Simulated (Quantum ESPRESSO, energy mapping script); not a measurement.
**MnPd: J from the energies of magnetic orders**

Wanted: the magnetic order of MnPd, its couplings and an estimate of its ordering temperature, by PBE, QE, GBRV.

Method: PBE; plane waves, collinear spin, no spin–orbit coupling, in Quantum ESPRESSO 7.5.

**Measured values to reproduce.**

For MnPd, L1_0 (CuAu-I type) (bulk crystal), “Crystal and magnetic structure of antiferromagnetic Mn2PtPd” (2020, arxiv:2003.11569) quotes earlier work: ordering temperature (Neel temperature) 780 K [literature value quoted for comparison; sample details not given].

## 1. Starting point

Symmetry: P4/mmm, No. 123, tetragonal system. The conventional cell has a = 2.877 Å, b = 2.877 Å, c = 3.585 Å, α = 90.00°, β = 90.00°, γ = 90.00°. Nearest to Mn lie 8 Pd at 2.71 Å and 4 Mn at 2.88 Å. Pd has 8 Mn at 2.71 Å and 4 Pd at 2.88 Å nearest. Farther neighbours are not listed.

No correction acts on the open shell here, which makes this the cheap baseline. These runs use Quantum ESPRESSO.

## 2. Order 1: parallel, cell A of 4 atoms

The parallel order is the zero of energy for this cell and mesh.

The potential files are GBRV's for PBE; pw.x takes the functional from them.

pw.in

```
&control
  calculation = 'scf'
  prefix = 'pw'
  outdir = './tmp/'
  pseudo_dir = './pseudo/'
  verbosity = 'low'
/
&system
  ibrav = 0
  nat = 4
  ntyp = 2
  ecutwfc = 45
  ecutrho = 360
  nbnd = 52
  occupations = 'smearing'
  smearing = 'fd'
  degauss = 0.00734986
  nspin = 2
  starting_magnetization(1) = 0.2333
/
&electrons
  conv_thr = 1.0e-08
  electron_maxstep = 120
  mixing_beta = 0.3
  mixing_mode = 'plain'
/
ATOMIC_SPECIES
  Mn 54.9380 Mn.upf
  Pd 106.4200 Pd.upf
CELL_PARAMETERS angstrom
  2.87700000 2.87700000 0.00000000
  2.87700000 -2.87700000 0.00000000
  -2.87700000 0.00000000 -3.58500000
ATOMIC_POSITIONS crystal
  Mn 0.00000000 0.00000000 0.00000000
  Mn 0.50000000 0.50000000 0.00000000
  Pd 0.25000000 0.75000000 0.50000000
  Pd 0.75000000 0.25000000 0.50000000
K_POINTS automatic
  9 9 9 0 0 0
```

Started as:

```
$ OMP_NUM_THREADS=1 mpirun -n 8 pw.x -nk 8 -in pw.in > pw.out
```

The program printed:

```text
Program PWSCF v.7.5 starts
[...]
unit-cell volume          =     400.4935 (a.u.)^3
     number of atoms/cell      =            4
[...]
number of electrons       =        62.00
     number of Kohn-Sham states=           52
     kinetic-energy cutoff     =      45.0000  Ry
     charge density cutoff     =     360.0000  Ry
     scf convergence threshold =      1.0E-08
[...]
Exchange-correlation=  SLA  PW   PBX  PBC
[...]
atomic species   magnetization
[...]
16 Sym. Ops., with inversion, found
[...]
number of k points=    75  Fermi-Dirac smearing, width (Ry)=  0.0073
[...]
iteration #  1     ecut=    45.00 Ry     beta= 0.30
[...]
total energy              =    -817.83915835 Ry
     estimated scf accuracy    <       8.13436969 Ry
     total magnetization       =     5.14 Bohr mag/cell
     absolute magnetization    =     5.46 Bohr mag/cell
     iteration #  2     ecut=    45.00 Ry     beta= 0.30
[...]
total energy              =    -818.83972332 Ry
     estimated scf accuracy    <       7.27045423 Ry
     total magnetization       =     5.20 Bohr mag/cell
     absolute magnetization    =     5.29 Bohr mag/cell
     iteration #  3     ecut=    45.00 Ry     beta= 0.30
[...]
total energy              =    -819.81118708 Ry
     estimated scf accuracy    <       0.29135318 Ry
     total magnetization       =     8.03 Bohr mag/cell
     absolute magnetization    =     8.08 Bohr mag/cell
     iteration #  4     ecut=    45.00 Ry     beta= 0.30
[...]
total energy              =    -819.85742898 Ry
     estimated scf accuracy    <       0.04274572 Ry
     total magnetization       =     8.29 Bohr mag/cell
     absolute magnetization    =     8.36 Bohr mag/cell
     iteration #  5     ecut=    45.00 Ry     beta= 0.30
[...]
total energy              =    -819.87238648 Ry
     estimated scf accuracy    <       0.01812465 Ry
     total magnetization       =     8.37 Bohr mag/cell
     absolute magnetization    =     8.47 Bohr mag/cell
     iteration #  6     ecut=    45.00 Ry     beta= 0.30
[...]
total energy              =    -819.87686007 Ry
     estimated scf accuracy    <       0.00145877 Ry
     total magnetization       =     8.66 Bohr mag/cell
     absolute magnetization    =     8.83 Bohr mag/cell
     iteration #  7     ecut=    45.00 Ry     beta= 0.30
[...]
total energy              =    -819.87709922 Ry
     estimated scf accuracy    <       0.00110385 Ry
     total magnetization       =     8.67 Bohr mag/cell
     absolute magnetization    =     8.84 Bohr mag/cell
     iteration #  8     ecut=    45.00 Ry     beta= 0.30
[...]
total energy              =    -819.87728494 Ry
     estimated scf accuracy    <       0.00074583 Ry
     total magnetization       =     8.67 Bohr mag/cell
     absolute magnetization    =     8.86 Bohr mag/cell
     iteration #  9     ecut=    45.00 Ry     beta= 0.30
[...]
total energy              =    -819.87733410 Ry
     estimated scf accuracy    <       0.00018694 Ry
     total magnetization       =     8.69 Bohr mag/cell
     absolute magnetization    =     8.89 Bohr mag/cell
     iteration # 10     ecut=    45.00 Ry     beta= 0.30
[...]
total energy              =    -819.87737199 Ry
     estimated scf accuracy    <       0.00004673 Ry
     total magnetization       =     8.70 Bohr mag/cell
     absolute magnetization    =     8.90 Bohr mag/cell
     iteration # 11     ecut=    45.00 Ry     beta= 0.30
[...]
total energy              =    -819.87737340 Ry
     estimated scf accuracy    <       0.00000769 Ry
     total magnetization       =     8.70 Bohr mag/cell
     absolute magnetization    =     8.91 Bohr mag/cell
     iteration # 12     ecut=    45.00 Ry     beta= 0.30
[...]
total energy              =    -819.87737460 Ry
     estimated scf accuracy    <       0.00000015 Ry
     total magnetization       =     8.70 Bohr mag/cell
     absolute magnetization    =     8.90 Bohr mag/cell
     iteration # 13     ecut=    45.00 Ry     beta= 0.30
[...]
Magnetic moment per site  (integrated on atomic sphere of radius R)
     atom   1 (R=0.275)  charge= 13.5431  magn=  3.8939
     atom   2 (R=0.275)  charge= 13.5431  magn=  3.8939
     atom   3 (R=0.275)  charge= 14.3955  magn=  0.3543
     atom   4 (R=0.275)  charge= 14.3955  magn=  0.3543
     End of self-consistent calculation
     Number of k-points >= 100: set verbosity='high' to print the bands.
     the Fermi energy is    16.8757 ev
!    total energy              =    -819.87737468 Ry
     estimated scf accuracy    <          2.5E-09 Ry
     smearing contrib. (-TS)   =      -0.00461074 Ry
     internal energy E=F+TS    =    -819.87276394 Ry
     The total energy is F=E-TS. E is the sum of the following terms:
     one-electron contribution =    -292.25379759 Ry
     hartree contribution      =     186.54537026 Ry
     xc contribution           =    -116.13956640 Ry
     ewald contribution        =    -598.02477022 Ry
     total magnetization       =     8.70 Bohr mag/cell
     absolute magnetization    =     8.91 Bohr mag/cell
     convergence has been achieved in  13 iterations
=------------------------------------------------------------------------------=
   JOB DONE.
=------------------------------------------------------------------------------=
```

Elapsed: 54 s, on 8 MPI ranks of Arm Neoverse V1, shared host; peak memory 1 GiB.

Spin moment in the sphere by atom:

```csv
atom,spin moment in the sphere (μB)
Mn1,3.89
Mn2,3.89
Pd3,0.35
Pd4,0.35
```

The run ends ferromagnetic.

## 3. Order 2: compensated +−, cell A of 4 atoms

This order reverses 4 of the 4 neighbours at 2.88 Å, 2 of the 2 neighbours at 3.58 Å and 0 of the 4 neighbours at 4.07 Å, counted for an average magnetic atom.

Changes to pw.in since step 2:

```diff
@@ -10,6 +10,6 @@
   nat = 4
-  ntyp = 2
+  ntyp = 3
   ecutwfc = 45
   ecutrho = 360
-  nbnd = 52
+  nbnd = 49
   occupations = 'smearing'
@@ -19,2 +19,3 @@
   starting_magnetization(1) = 0.2333
+  starting_magnetization(2) = -0.2333
 /
@@ -27,3 +28,4 @@
 ATOMIC_SPECIES
-  Mn 54.9380 Mn.upf
+  Mn1 54.9380 Mn.upf
+  Mn2 54.9380 Mn.upf
   Pd 106.4200 Pd.upf
@@ -34,4 +36,4 @@
 ATOMIC_POSITIONS crystal
-  Mn 0.00000000 0.00000000 0.00000000
-  Mn 0.50000000 0.50000000 0.00000000
+  Mn1 0.00000000 0.00000000 0.00000000
+  Mn2 0.50000000 0.50000000 0.00000000
   Pd 0.25000000 0.75000000 0.50000000
```

The program printed:

```text
[banner, memory and clock lines left out]
Program PWSCF v.7.5 starts
[...]
unit-cell volume          =     400.4935 (a.u.)^3
     number of atoms/cell      =            4
[...]
number of electrons       =        62.00
     number of Kohn-Sham states=           49
     kinetic-energy cutoff     =      45.0000  Ry
     charge density cutoff     =     360.0000  Ry
     scf convergence threshold =      1.0E-08
[...]
Exchange-correlation=  SLA  PW   PBX  PBC
[...]
atomic species   magnetization
[...]
16 Sym. Ops., with inversion, found
[...]
number of k points=    75  Fermi-Dirac smearing, width (Ry)=  0.0073
[...]
iteration #  1     ecut=    45.00 Ry     beta= 0.30
[...]
total energy              =    -818.08743360 Ry
     estimated scf accuracy    <       7.65708381 Ry
     total magnetization       =    -0.00 Bohr mag/cell
     absolute magnetization    =     5.64 Bohr mag/cell
     iteration #  2     ecut=    45.00 Ry     beta= 0.30
[...]
total energy              =    -818.99975977 Ry
     estimated scf accuracy    <       5.87366572 Ry
     total magnetization       =    -0.00 Bohr mag/cell
     absolute magnetization    =     5.59 Bohr mag/cell
     iteration #  3     ecut=    45.00 Ry     beta= 0.30
[...]
total energy              =    -819.82857292 Ry
     estimated scf accuracy    <       0.38208212 Ry
     total magnetization       =    -0.00 Bohr mag/cell
     absolute magnetization    =     7.26 Bohr mag/cell
[...]
total energy              =    -819.90295533 Ry
[...]
iteration # 12     ecut=    45.00 Ry     beta= 0.30
[...]
total energy              =    -819.90295906 Ry
     estimated scf accuracy    <       0.00000404 Ry
     total magnetization       =     0.00 Bohr mag/cell
     absolute magnetization    =     8.16 Bohr mag/cell
     iteration # 13     ecut=    45.00 Ry     beta= 0.30
[...]
Magnetic moment per site  (integrated on atomic sphere of radius R)
     atom   1 (R=0.275)  charge= 13.5378  magn=  3.8386
     atom   2 (R=0.275)  charge= 13.5378  magn= -3.8386
     atom   3 (R=0.275)  charge= 14.3956  magn=  0.0000
     atom   4 (R=0.275)  charge= 14.3956  magn=  0.0000
     End of self-consistent calculation
     Number of k-points >= 100: set verbosity='high' to print the bands.
     the Fermi energy is    16.8251 ev
!    total energy              =    -819.90295954 Ry
     estimated scf accuracy    <          4.8E-09 Ry
     smearing contrib. (-TS)   =      -0.00392678 Ry
     internal energy E=F+TS    =    -819.89903276 Ry
     The total energy is F=E-TS. E is the sum of the following terms:
     one-electron contribution =    -292.07965313 Ry
     hartree contribution      =     186.27935369 Ry
     xc contribution           =    -116.07396310 Ry
     ewald contribution        =    -598.02477022 Ry
     total magnetization       =    -0.00 Bohr mag/cell
     absolute magnetization    =     8.16 Bohr mag/cell
     convergence has been achieved in  13 iterations
```

Elapsed: 50 s, on 8 MPI ranks; peak memory 1 GiB.

Spin moment in the sphere by atom:

```csv
atom,spin moment in the sphere (μB)
Mn1,3.84
Mn2,-3.84
Pd3,0.00
Pd4,0.00
```

The run ends antiferromagnetic, 176.38 meV a magnetic atom below the parallel order of its cell (energies taken at zero occupation width, not the printed F).

## 4. Parallel start in cell B (4 atoms)

The parallel order again, as the reference for this cell.

This run holds the same structure in another cell (a 4.069 → 2.877 Å, b 4.069 → 2.877 Å, c 4.597 → 7.170 Å, α 116.3 → 90.0°, β 116.3 → 90.0°).

pw.in

```
&control
  calculation = 'scf'
  prefix = 'pw'
  outdir = './tmp/'
  pseudo_dir = './pseudo/'
  verbosity = 'low'
/
&system
  ibrav = 0
  nat = 4
  ntyp = 2
  ecutwfc = 45
  ecutrho = 360
  nbnd = 52
  occupations = 'smearing'
  smearing = 'fd'
  degauss = 0.00734986
  nspin = 2
  starting_magnetization(1) = 0.2333
/
&electrons
  conv_thr = 1.0e-08
  electron_maxstep = 120
  mixing_beta = 0.3
  mixing_mode = 'plain'
/
ATOMIC_SPECIES
  Mn 54.9380 Mn.upf
  Pd 106.4200 Pd.upf
CELL_PARAMETERS angstrom
  2.87700000 0.00000000 0.00000000
  0.00000000 2.87700000 0.00000000
  0.00000000 0.00000000 7.17000000
ATOMIC_POSITIONS crystal
  Mn 0.00000000 0.00000000 0.00000000
  Mn 0.00000000 0.00000000 0.50000000
  Pd 0.50000000 0.50000000 0.25000000
  Pd 0.50000000 0.50000000 0.75000000
K_POINTS automatic
  11 11 5 0 0 0
```

The program printed:

```text
[banner, memory and clock lines left out]
Program PWSCF v.7.5 starts
[...]
unit-cell volume          =     400.4935 (a.u.)^3
     number of atoms/cell      =            4
[...]
number of electrons       =        62.00
     number of Kohn-Sham states=           52
     kinetic-energy cutoff     =      45.0000  Ry
     charge density cutoff     =     360.0000  Ry
[...]
internal energy E=F+TS    =    -819.87244826 Ry
     The total energy is F=E-TS. E is the sum of the following terms:
     one-electron contribution =    -292.25395452 Ry
     hartree contribution      =     186.54991233 Ry
     xc contribution           =    -116.14363586 Ry
     ewald contribution        =    -598.02477022 Ry
     total magnetization       =     8.74 Bohr mag/cell
     absolute magnetization    =     8.93 Bohr mag/cell
     convergence has been achieved in  13 iterations
[key lines of the parts left out:]
!    total energy              =    -819.87719267 Ry
the Fermi energy is    16.8653 ev
```

Elapsed: 36 s, on 8 MPI ranks; peak memory 0.94 GiB.

The run ends ferromagnetic. For each magnetic atom its energy differs from the parallel run of the first cell by 1.69 meV, an error that one common reference would have brought in.

## 5. Order 4: compensated +−, cell B of 4 atoms

This order reverses 0 of the 4 neighbours at 2.88 Å, 2 of the 2 neighbours at 3.58 Å and 0 of the 4 neighbours at 4.07 Å, counted for an average magnetic atom.

Changes to pw.in since step 4:

```diff
@@ -10,6 +10,6 @@
   nat = 4
-  ntyp = 2
+  ntyp = 3
   ecutwfc = 45
   ecutrho = 360
-  nbnd = 52
+  nbnd = 49
   occupations = 'smearing'
@@ -19,2 +19,3 @@
   starting_magnetization(1) = 0.2333
+  starting_magnetization(2) = -0.2333
 /
@@ -27,3 +28,4 @@
 ATOMIC_SPECIES
-  Mn 54.9380 Mn.upf
+  Mn1 54.9380 Mn.upf
+  Mn2 54.9380 Mn.upf
   Pd 106.4200 Pd.upf
@@ -34,4 +36,4 @@
 ATOMIC_POSITIONS crystal
-  Mn 0.00000000 0.00000000 0.00000000
-  Mn 0.00000000 0.00000000 0.50000000
+  Mn1 0.00000000 0.00000000 0.00000000
+  Mn2 0.00000000 0.00000000 0.50000000
   Pd 0.50000000 0.50000000 0.25000000
```

The program printed:

```text
[banner, memory and clock lines left out]
Program PWSCF v.7.5 starts
[...]
unit-cell volume          =     400.4935 (a.u.)^3
     number of atoms/cell      =            4
[...]
number of electrons       =        62.00
     number of Kohn-Sham states=           49
     kinetic-energy cutoff     =      45.0000  Ry
     charge density cutoff     =     360.0000  Ry
[...]
internal energy E=F+TS    =    -819.86881934 Ry
     The total energy is F=E-TS. E is the sum of the following terms:
     one-electron contribution =    -292.23027315 Ry
     hartree contribution      =     186.51833865 Ry
     xc contribution           =    -116.13211462 Ry
     ewald contribution        =    -598.02477022 Ry
     total magnetization       =    -0.00 Bohr mag/cell
     absolute magnetization    =     8.41 Bohr mag/cell
     convergence has been achieved in  14 iterations
[key lines of the parts left out:]
!    total energy              =    -819.87520904 Ry
the Fermi energy is    16.8919 ev
```

Run time: 38 s. Hardware: 8 MPI ranks; peak memory 0.95 GiB.

The run ends antiferromagnetic, 19.09 meV a magnetic atom above the parallel order of its cell (energies taken at zero occupation width, not the printed F).

## 6. Run 5 (parallel; cell C, 4 atoms)

The parallel order again, as the reference for this cell.

This run holds the same structure in another cell (b 2.877 → 3.585 Å, c 7.170 → 5.754 Å).

pw.in

```
&control
  calculation = 'scf'
  prefix = 'pw'
  outdir = './tmp/'
  pseudo_dir = './pseudo/'
  verbosity = 'low'
/
&system
  ibrav = 0
  nat = 4
  ntyp = 2
  ecutwfc = 45
  ecutrho = 360
  nbnd = 52
  occupations = 'smearing'
  smearing = 'fd'
  degauss = 0.00734986
  nspin = 2
  starting_magnetization(1) = 0.2333
/
&electrons
  conv_thr = 1.0e-08
  electron_maxstep = 120
  mixing_beta = 0.3
  mixing_mode = 'plain'
/
ATOMIC_SPECIES
  Mn 54.9380 Mn.upf
  Pd 106.4200 Pd.upf
CELL_PARAMETERS angstrom
  -2.87700000 0.00000000 0.00000000
  0.00000000 0.00000000 -3.58500000
  0.00000000 -5.75400000 0.00000000
ATOMIC_POSITIONS crystal
  Mn 0.00000000 0.00000000 0.50000000
  Mn 0.00000000 0.00000000 0.00000000
  Pd 0.50000000 0.50000000 0.25000000
  Pd 0.50000000 0.50000000 0.75000000
K_POINTS automatic
  11 9 6 0 0 0
```

The program printed:

```text
[banner, memory and clock lines left out]
Program PWSCF v.7.5 starts
[...]
unit-cell volume          =     400.4935 (a.u.)^3
     number of atoms/cell      =            4
[...]
number of electrons       =        62.00
     number of Kohn-Sham states=           52
     kinetic-energy cutoff     =      45.0000  Ry
     charge density cutoff     =     360.0000  Ry
[...]
internal energy E=F+TS    =    -819.87253345 Ry
     The total energy is F=E-TS. E is the sum of the following terms:
     one-electron contribution =    -292.25555483 Ry
     hartree contribution      =     186.54946362 Ry
     xc contribution           =    -116.14167202 Ry
     ewald contribution        =    -598.02477022 Ry
     total magnetization       =     8.72 Bohr mag/cell
     absolute magnetization    =     8.92 Bohr mag/cell
     convergence has been achieved in  13 iterations
[key lines of the parts left out:]
!    total energy              =    -819.87731257 Ry
the Fermi energy is    16.8688 ev
```

Run time: 65 s. Hardware: 8 MPI ranks; peak memory 1.1 GiB.

The run ends ferromagnetic. For each magnetic atom its energy differs from the parallel run of the first cell by 1.00 meV, an error that one common reference would have brought in.

## 7. Order 6: compensated +−, cell C of 4 atoms

This order reverses 2 of the 4 neighbours at 2.88 Å, 0 of the 2 neighbours at 3.58 Å and 4 of the 4 neighbours at 4.07 Å, counted for an average magnetic atom.

Changes to pw.in since step 6:

```diff
@@ -10,6 +10,6 @@
   nat = 4
-  ntyp = 2
+  ntyp = 3
   ecutwfc = 45
   ecutrho = 360
-  nbnd = 52
+  nbnd = 49
   occupations = 'smearing'
@@ -19,2 +19,3 @@
   starting_magnetization(1) = 0.2333
+  starting_magnetization(2) = -0.2333
 /
@@ -27,3 +28,4 @@
 ATOMIC_SPECIES
-  Mn 54.9380 Mn.upf
+  Mn1 54.9380 Mn.upf
+  Mn2 54.9380 Mn.upf
   Pd 106.4200 Pd.upf
@@ -34,4 +36,4 @@
 ATOMIC_POSITIONS crystal
-  Mn 0.00000000 0.00000000 0.50000000
-  Mn 0.00000000 0.00000000 0.00000000
+  Mn1 0.00000000 0.00000000 0.50000000
+  Mn2 0.00000000 0.00000000 0.00000000
   Pd 0.50000000 0.50000000 0.25000000
```

The program printed:

```text
[banner, memory and clock lines left out]
Program PWSCF v.7.5 starts
[...]
unit-cell volume          =     400.4935 (a.u.)^3
     number of atoms/cell      =            4
[...]
number of electrons       =        62.00
     number of Kohn-Sham states=           49
     kinetic-energy cutoff     =      45.0000  Ry
     charge density cutoff     =     360.0000  Ry
[...]
internal energy E=F+TS    =    -819.89153234 Ry
     The total energy is F=E-TS. E is the sum of the following terms:
     one-electron contribution =    -292.14392991 Ry
     hartree contribution      =     186.37149307 Ry
     xc contribution           =    -116.09432528 Ry
     ewald contribution        =    -598.02477022 Ry
     total magnetization       =    -0.00 Bohr mag/cell
     absolute magnetization    =     8.28 Bohr mag/cell
     convergence has been achieved in  13 iterations
[key lines of the parts left out:]
!    total energy              =    -819.89560823 Ry
the Fermi energy is    16.8172 ev
```

It took 62 s on 8 MPI ranks; peak memory 1.1 GiB; 8.2 min of CPU time.

The run ends antiferromagnetic, 126.86 meV a magnetic atom below the parallel order of its cell (energies taken at zero occupation width, not the printed F).

(Part 1 of 2 ends here.)

[Logs and program files are shortened in this print: banners, set-up blocks, solver, clock and traceback lines can be left out without a mark of their own.]

[Logs are printed without paths, hosts, clocks, repeated set-up lines and the standing remarks that a program may print on its own settings, such as how far it seeks lower states.]

[Hosts, paths, dates, database ids (printed as entryN), source tags and the programs' standing remarks are cut or masked in the printed files.]

[Where a cell is said to come from a database of computed structures, the database is the Materials Project.]
